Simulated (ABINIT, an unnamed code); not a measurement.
**Rb3Sb (Fm-3m): one start, several treatments of the self-energy**

How much does the gap of Rb3Sb (Fm-3m) depend on the approximation to the self-energy?

Method: LDA and many-body steps on it, plane waves, in ABINIT 10.8.3.

## 1. Starting point

The structure is cubic, space group Fm-3m (No. 225). The conventional cell has a = 8.863 Å, b = 8.863 Å, c = 8.863 Å, α = 90.00°, β = 90.00°, γ = 90.00°. Nearest to Rb lie 8 Rb at 3.84 Å. Nearest to Rb lie 4 Sb at 3.84 Å and 4 Rb at 3.84 Å. Nearest to Sb lie 8 Rb at 3.84 Å. Farther neighbours are not listed.

The cell and positions are those that the Materials Project relaxed with its own functionals (PBE, PBE+U or r2SCAN), kept fixed. Spin-orbit coupling is left out unless a step names it.

## 2. Empty states on the mesh, 2×2×2 mesh, 337 bands

This step: ABINIT 10.8.3; DFT, LDA, plane waves, norm-conserving pseudopotentials.

The sums over transitions need many empty states on a uniform mesh; this step solves for them.

Input file run.abi:

```
acell 3*1.0 Angstrom
rprim 
  -0.000000000000 4.431586290100 4.431586290100
  4.431586290100 -0.000000000000 4.431586290100
  4.431586290100 4.431586290100 -0.000000000000
ntypat 2
znucl 37 51
natom 4
typat 1 1 1 2
xred 
  0.000000000000 -0.000000000000 0.000000000000
  0.750000000000 0.750000000000 0.750000000000
  0.250000000000 0.250000000000 0.250000000000
  0.500000000000 0.500000000000 0.500000000000
pp_dirpath "pseudos"
pseudos "Rb.upf, Sb.upf"
ecut 40
ngkpt 2 2 2
nshiftk 1
shiftk 0 0 0
kptopt 1
chksymbreak 0
iscf -2
irdden 1
istwfk *1
nband 337
nbdbuf 30
tolwfr 1e-09
nstep 60
prtvol 0
indata_prefix "in"
outdata_prefix "out"
tmpdata_prefix "tmp"
```

Command:

```
$ OMP_NUM_THREADS=1 mpirun -n 3 abinit run.abi > log
```

Numbers of over 12 decimals in the logs are rounded to 6 here.

What it wrote:

```text
.Version 10.8.3 of ABINIT. v10.8.2 released Aug 2026.

 Symmetries : space group Fm -3 m (#225); Bravais cF (face-center cubic)
[... echo of the input left out ...]
== DATASET  1 ==================================================================
-   mpi_nproc: 3, omp_nthreads: 1 (-1 if OMP is not activated)

--- !DatasetInfo
iteration_state: {dtset: 1, }
dimensions: {natom: 4, nkpt: 3, mband: 337, nsppol: 1, nspinor: 1, nspden: 1, mpw: 14211, }
cutoff_energies: {ecut:  40.0, pawecutdg:  -1.0, }
[...]
2.81921    2.81921    2.81936    2.82480    2.82480    2.82480    2.82800    2.82800
   2.82800    2.88182    2.88183    2.88185    2.89290    2.89312    2.92496    2.92585
   2.92615
 prteigrs : prtvol=0 or 1, do not print more k-points.

== END DATASET(S) ==============================================================
================================================================================

 -outvars: echo values of variables after computation  --------
            nband         337
             nkpt           3
          spgroup         225
 [... the other variables as echoed above ...]

 Calculation completed.
```

Run time: 9 min. Hardware: 3 MPI ranks of Intel Xeon Platinum 8259CL at 2.50GHz (Skylake/Cascade Lake), shared host; peak memory 0.61 GiB; 27 min of CPU time.

Numbers from this step:

```yaml
gap: 0.2743 eV
k_of_the_valence_top: 0.5, 0.5, 0
k_of_the_conduction_bottom: 0, 0, 0
least_direct_gap: 0.4400 eV
k_points_computed: 3
lowest_point_of_the_top_converged_band_above_the_valence_top: 72.6272 eV
```

On this mesh the gap is 0.274 eV.

The density comes from a self-consistent run that is not shown.

## 3. Screening, 2×2×2 mesh, 140 bands, screening to 114.3 eV

The RPA dielectric matrix is built and inverted for each q.

This step: RPA screening on LDA, plane waves, norm-conserving pseudopotentials.

Edit run.abi of step 2 so:

```diff
@@ -22,10 +22,11 @@
 chksymbreak 0
-iscf -2
-irdden 1
 istwfk *1
-nband 337
-nbdbuf 30
-tolwfr 1e-09
-nstep 60
-prtvol 0
+occopt 1
+irdwfk 1
+optdriver 3
+nband 140
+ecuteps 4.2
+inclvkb 2
+awtr 1
+symchi 1
 indata_prefix "in"
```

Command:

```
$ OMP_NUM_THREADS=1 mpirun -n 4 abinit run.abi > log
```

What it wrote:

```text
.Version 10.8.3 of ABINIT. v10.8.2 released Aug 2026.

 Symmetries : space group Fm -3 m (#225); Bravais cF (face-center cubic)
[... echo of the input left out ...]
== DATASET  1 ==================================================================
-   mpi_nproc: 4, omp_nthreads: 1 (-1 if OMP is not activated)

--- !DatasetInfo
iteration_state: {dtset: 1, }
dimensions: {natom: 4, nkpt: 3, mband: 140, nsppol: 1, nspinor: 1, nspden: 1, mpw: 14211, }
cutoff_energies: {ecut:  40.0, pawecutdg:  -1.0, }
electrons: {nelect:   5.00000000E+01, charge:   0.00000000E+00, occopt:   1.00000000E+00, tsmear:   1.00000000E-02, }

 SCREENING: Calculation of the susceptibility and dielectric matrices

 Based on a program developped by R.W. Godby, V. Olevano, G. Onida, and L. Reining.
 Incorporated in ABINIT by V. Olevano, G.-M. Rignanese, and M. Torrent.
.Using double precision arithmetic ; gwpc =  8

[... cell and pseudopotentials left out ...]
--------------------------------------------------------------------------------

 ==== K-mesh for the wavefunctions ====
 Number of points in the irreducible wedge :     3
[... list of points left out ...]
 Together with 48 symmetry operations and time-reversal symmetry
 yields     8 points in the full Brillouin Zone.

 ==== Q-mesh for the screening function ====
 Number of points in the irreducible wedge :     3
[... list of points left out ...]
 Together with 48 symmetry operations and time-reversal symmetry
 yields     8 points in the full Brillouin Zone.

 setmesh: FFT mesh size selected  =    45x   45x   45
          total number of points  =        91125

 vcoul_init : cutoff-mode = AUXILIARY_FUNCTION
 q-points for optical limit:   1
     1)      0.000010    0.000020    0.000030

- screening: taking advantage of time-reversal symmetry
- Maximum band index for partially occupied states nbvw = 25
- Remaining bands to be divided among processors   nbcw = 115
- Number of bands treated by each node ~28

 Number of electrons calculated from density =   50.0000; Expected =   50.0000
 average of density, n =  0.042566
 r_s =    1.7767
 omega_plasma =   19.9016 [eV]

 calculating chi0 at frequencies [eV] :
  1    0.000000E+00    0.000000E+00
  2    0.000000E+00    1.990162E+01

--------------------------------------------------------------------------------
  q-point number  1        q = ( 0.000000, 0.000000, 0.000000) [r.l.u.]
--------------------------------------------------------------------------------
[... chi0 elements left out ...]
 For q-point:  0.000010 0.000020 0.000030
  dielectric constant = 114.2842
  dielectric constant without local fields = 135.8946

  Average fulfillment of the sum rule on Im[epsilon] for q-point    1 :     56.62  [%]
[... wings left out ...]
  q-point number  2        q = ( 0.500000, 0.000000, 0.000000) [r.l.u.]
--------------------------------------------------------------------------------
[... chi0 elements left out ...]
  Average fulfillment of the sum rule on Im[epsilon] for q-point    2 :     61.70  [%]

 [... 1 further q-points ...]
```

Wall time 49 s (4 MPI ranks); peak memory 1.8 GiB.

This step gave:

| Item | Value |
| --- | --- |
| ε∞ with local fields, on this mesh, along the program's q direction | 114.3 |
| the same without local fields | 135.9 |
| plasma frequency | 19.90 eV |
| plane waves in the screening matrix | 531 |

Local fields lower ε∞ by 16 %. The value itself is an artefact of the mesh, where one narrow direct gap carries too much weight.

## 4. G0W0, Godby-Needs plasmon pole

The self-energy is evaluated for the states that the input lists, and the levels follow from it, in one-shot runs by the linearised quasiparticle equation.

This step: G0W0 on LDA, plane waves, norm-conserving pseudopotentials.

Edit run.abi of step 3 so:

```diff
@@ -25,8 +25,17 @@
 irdwfk 1
-optdriver 3
+optdriver 4
 nband 140
+gwcalctyp 0
+ecutsigx 40
+symsigma 1
+nkptgw 2
+kptgw 
+  0.5000000000 0.5000000000 0.0000000000
+  0.0000000000 0.0000000000 0.0000000000
+bdgw 
+  24 27
+  23 28
 ecuteps 4.2
-inclvkb 2
-awtr 1
-symchi 1
+irdscr 1
+ppmodel 1
 indata_prefix "in"
```

What it wrote:

```text
.Version 10.8.3 of ABINIT. v10.8.2 released Aug 2026.

 Symmetries : space group Fm -3 m (#225); Bravais cF (face-center cubic)
[... echo of the input left out ...]
== DATASET  1 ==================================================================
-   mpi_nproc: 4, omp_nthreads: 1 (-1 if OMP is not activated)

--- !DatasetInfo
iteration_state: {dtset: 1, }
dimensions: {natom: 4, nkpt: 3, mband: 140, nsppol: 1, nspinor: 1, nspden: 1, mpw: 14211, }
cutoff_energies: {ecut:  40.0, pawecutdg:  -1.0, }
electrons: {nelect:   5.00000000E+01, charge:   0.00000000E+00, occopt:   1.00000000E+00, tsmear:   1.00000000E-02, }

 SIGMA: Calculation of the GW corrections

 Based on a program developped by R.W. Godby, V. Olevano, G. Onida, and L. Reining.
 Incorporated in ABINIT by V. Olevano, G.-M. Rignanese, and M. Torrent.
.Using double precision arithmetic ; gwpc =  8

[... cell and pseudopotentials left out ...]
--------------------------------------------------------------------------------

 ==== K-mesh for the wavefunctions ====
 Number of points in the irreducible wedge :     3
[... list of points left out ...]
 Together with 48 symmetry operations and time-reversal symmetry
 yields     8 points in the full Brillouin Zone.

 ==== Q-mesh for screening function ====
 Number of points in the irreducible wedge :     3
[... list of points left out ...]
 Together with 48 symmetry operations and time-reversal symmetry
 yields     8 points in the full Brillouin Zone.

 vcoul_init : cutoff-mode = AUXILIARY_FUNCTION
 q-points for optical limit:   1
     1)      0.000010    0.000020    0.000030
 setmesh: FFT mesh size selected  =    72x   72x   72
          total number of points  =       373248

 Number of electrons calculated from density =   50.0000; Expected =   50.0000
 average of density, n =  0.042566
 r_s =    1.7767
 omega_plasma =   19.9016 [eV]

 === KS Band Gaps ===
  >>>> For spin  1
   Minimum direct gap =   0.4401 [eV], located at k-point      :   0.0000  0.0000  0.0000
   Fundamental gap    =   0.2743 [eV], Top of valence bands at :   0.5000  0.5000  0.0000
                                       Bottom of conduction at :   0.0000  0.0000  0.0000
 SIGMA fundamental parameters:
 PLASMON POLE MODEL  1
 number of plane-waves for SigmaX                14211
 number of plane-waves for SigmaC and W            531
 number of plane-waves for wavefunctions         14211
 number of bands                                   140
 number of independent spin polarizations            1
 number of spinorial components                      1
 number of k-points in IBZ                           3
 number of q-points in IBZ                           3
 number of symmetry operations                      48
 number of k-points in BZ                            8
 number of q-points in BZ                            8
 number of frequencies for dSigma/dE                 9
 frequency step for dSigma/dE [eV]                0.25
 number of omega for Sigma on real axis              0
 max omega for Sigma on real axis  [eV]           0.00
 zcut for avoiding poles [eV]                     0.10

 EPSILON^-1 parameters (SCR file):
 dimension of the eps^-1 matrix on file            531
 dimension of the eps^-1 matrix used               531
 number of plane-waves for wavefunctions         14211
 number of bands                                   140
 number of q-points in IBZ                           3
 number of frequencies                               2
 number of real frequencies                          1
 number of imag frequencies                          1

 matrix elements of self-energy operator (all in [eV])

 Perturbative Calculation

--- !SelfEnergy_ee
iteration_state: {dtset: 1, }
kpoint     : [   0.500,    0.500,    0.000, ]
spin       : 1
KS_gap     :    1.338
QP_gap     :    1.859
Delta_QP_KS:    0.521
data: !SigmaeeData |
     Band     E0 <VxcDFT>   SigX SigC(E0)      Z dSigC/dE  Sig(E)    E-E0       E
       24   2.139 -10.399 -11.729   1.365   0.767  -0.303 -10.372   0.027   2.165
       25   2.139 -10.399 -11.729   1.365   0.767  -0.303 -10.372   0.027   2.165
       26   3.477  -7.506  -3.439  -3.377   0.795  -0.259  -6.958   0.548   4.025
       27   3.736  -7.428  -3.218  -3.453   0.795  -0.258  -6.826   0.602   4.338

--- !SelfEnergy_ee
iteration_state: {dtset: 1, }
kpoint     : [   0.000,    0.000,    0.000, ]
spin       : 1
KS_gap     :    0.440
QP_gap     :    1.049
Delta_QP_KS:    0.609
data: !SigmaeeData |
     Band     E0 <VxcDFT>   SigX SigC(E0)      Z dSigC/dE  Sig(E)    E-E0       E
       23   1.973 -10.096 -11.368   1.326   0.768  -0.302 -10.054   0.042   2.014
       24   1.973 -10.096 -11.368   1.326   0.768  -0.302 -10.054   0.042   2.014
       25   1.973 -10.096 -11.368   1.326   0.768  -0.302 -10.054   0.042   2.014
       26   2.413  -8.104  -4.066  -3.218   0.794  -0.260  -7.453   0.651   3.064
       27   4.308  -7.531  -3.343  -3.382   0.797  -0.255  -6.889   0.642   4.950
       28   4.308  -7.531  -3.343  -3.382   0.797  -0.255  -6.889   0.642   4.950

== END DATASET(S) ==============================================================
================================================================================

 -outvars: echo values of variables after computation  --------
           etotal      0.0000000000E+00
            nband         140
             nkpt           3
          spgroup         225
 [... the other variables as echoed above ...]

 Calculation completed.
```

Elapsed: 30 s, on 4 MPI ranks; peak memory 2.1 GiB.

Numbers from this step:

* G0W0 gap on the points computed: 0.899 eV
* starting gap on the mesh: 0.2743 eV
* k of the valence top: 0.5, 0.5, 0
* k of the conduction bottom: 0, 0, 0
* Z at the valence top: 0.767
* Z at the conduction bottom: 0.794
* least direct G0W0 gap on the computed points: 1.050 eV

The gap on the mesh goes from 0.27 eV to 0.90 eV, a correction of +0.62 eV.

## 5. G0W0, Engel-Farid plasmon pole

Edit run.abi of step 4 so:

```diff
@@ -39,3 +39,3 @@
 irdscr 1
-ppmodel 1
+ppmodel 4
 indata_prefix "in"
```

What it wrote:

```text
.Version 10.8.3 of ABINIT. v10.8.2 released Aug 2026.

 Symmetries : space group Fm -3 m (#225); Bravais cF (face-center cubic)
[... echo of the input left out ...]
== DATASET  1 ==================================================================
-   mpi_nproc: 4, omp_nthreads: 1 (-1 if OMP is not activated)

--- !DatasetInfo
iteration_state: {dtset: 1, }
dimensions: {natom: 4, nkpt: 3, mband: 140, nsppol: 1, nspinor: 1, nspden: 1, mpw: 14211, }
cutoff_energies: {ecut:  40.0, pawecutdg:  -1.0, }
electrons: {nelect:   5.00000000E+01, charge:   0.00000000E+00, occopt:   1.00000000E+00, tsmear:   1.00000000E-02, }

 SIGMA: Calculation of the GW corrections

 Based on a program developped by R.W. Godby, V. Olevano, G. Onida, and L. Reining.
 Incorporated in ABINIT by V. Olevano, G.-M. Rignanese, and M. Torrent.
.Using double precision arithmetic ; gwpc =  8

[... cell and pseudopotentials left out ...]
--------------------------------------------------------------------------------

 ==== K-mesh for the wavefunctions ====
 Number of points in the irreducible wedge :     3
[... list of points left out ...]
 Together with 48 symmetry operations and time-reversal symmetry
 yields     8 points in the full Brillouin Zone.

 ==== Q-mesh for screening function ====
 Number of points in the irreducible wedge :     3
[... list of points left out ...]
 Together with 48 symmetry operations and time-reversal symmetry
 yields     8 points in the full Brillouin Zone.

 vcoul_init : cutoff-mode = AUXILIARY_FUNCTION
 q-points for optical limit:   1
     1)      0.000010    0.000020    0.000030
 setmesh: FFT mesh size selected  =    72x   72x   72
          total number of points  =       373248

 Number of electrons calculated from density =   50.0000; Expected =   50.0000
[...]
number of omega for Sigma on real axis              0
 max omega for Sigma on real axis  [eV]           0.00
 zcut for avoiding poles [eV]                     0.10

 EPSILON^-1 parameters (SCR file):
 dimension of the eps^-1 matrix on file            531
 dimension of the eps^-1 matrix used               531
 number of plane-waves for wavefunctions         14211
 number of bands                                   140
 number of q-points in IBZ                           3
 number of frequencies                               2
 number of real frequencies                          1
 number of imag frequencies                          1

 matrix elements of self-energy operator (all in [eV])

 Perturbative Calculation

--- !SelfEnergy_ee
iteration_state: {dtset: 1, }
kpoint     : [   0.500,    0.500,    0.000, ]
spin       : 1
KS_gap     :    1.338
QP_gap     :    1.923
Delta_QP_KS:    0.585
data: !SigmaeeData |
     Band     E0 <VxcDFT>   SigX SigC(E0)      Z dSigC/dE  Sig(E)    E-E0       E
       24   2.139 -10.399 -11.729   1.200   0.760  -0.316 -10.498  -0.099   2.040
       25   2.139 -10.399 -11.729   1.200   0.760  -0.316 -10.498  -0.099   2.040
       26   3.477  -7.506  -3.439  -3.446   0.783  -0.277  -7.019   0.486   3.963
[...]
--- !SelfEnergy_ee
iteration_state: {dtset: 1, }
kpoint     : [   0.000,    0.000,    0.000, ]
spin       : 1
KS_gap     :    0.440
QP_gap     :    1.082
Delta_QP_KS:    0.642
data: !SigmaeeData |
     Band     E0 <VxcDFT>   SigX SigC(E0)      Z dSigC/dE  Sig(E)    E-E0       E
[...]
27   4.308  -7.531  -3.343  -3.425   0.785  -0.275  -6.933   0.598   4.906
       28   4.308  -7.531  -3.343  -3.425   0.785  -0.275  -6.933   0.598   4.906

== END DATASET(S) ==============================================================
================================================================================

 -outvars: echo values of variables after computation  --------
           etotal      0.0000000000E+00
            nband         140
             nkpt           3
          spgroup         225
 [... the other variables as echoed above ...]

 Calculation completed.
```

Run time: 21 s. Hardware: 4 MPI ranks; peak memory 2 GiB.

Numbers from this step:

```yaml
g0w0_gap_on_the_points_computed: 0.9340 eV
starting_gap_on_the_mesh: 0.2743 eV
k_of_the_valence_top: 0.5, 0.5, 0
k_of_the_conduction_bottom: 0, 0, 0
z_at_the_valence_top: 0.76
z_at_the_conduction_bottom: 0.784
least_direct_g0w0_gap_on_the_computed_points: 1.082 eV
```

Against G0W0 in ABINIT (2×2×2 mesh, 140 bands, screening to 114.3 eV, Godby-Needs plasmon pole), the gap moves by +0.035 eV.

[end of part 1 of 2]

[Paths, hosts, dates, memory and timing lines, banners, echoed tables and standing remarks are left out of the program output.]

[Logs are printed without paths, hosts, clocks, repeated set-up lines and the standing remarks that a program may print on its own settings, such as how far it seeks lower states.]

[Runs of the session that timed out or met a known fault of the program may be left out.]

[Hosts, paths, dates, database ids (printed as entryN), source tags and the programs' standing remarks are cut or masked in the printed files.]

[G0W0 gaps are taken among the corrected bands and points alone; a level outside them can change the order at an edge.]

[Where the unnamed code stands beside ABINIT at settings called matched, ABINIT's density can come from a denser mesh and the files from another edition; pairs whose starting gaps differed by over 0.03 eV were left out, so agreement reads better than it is.]
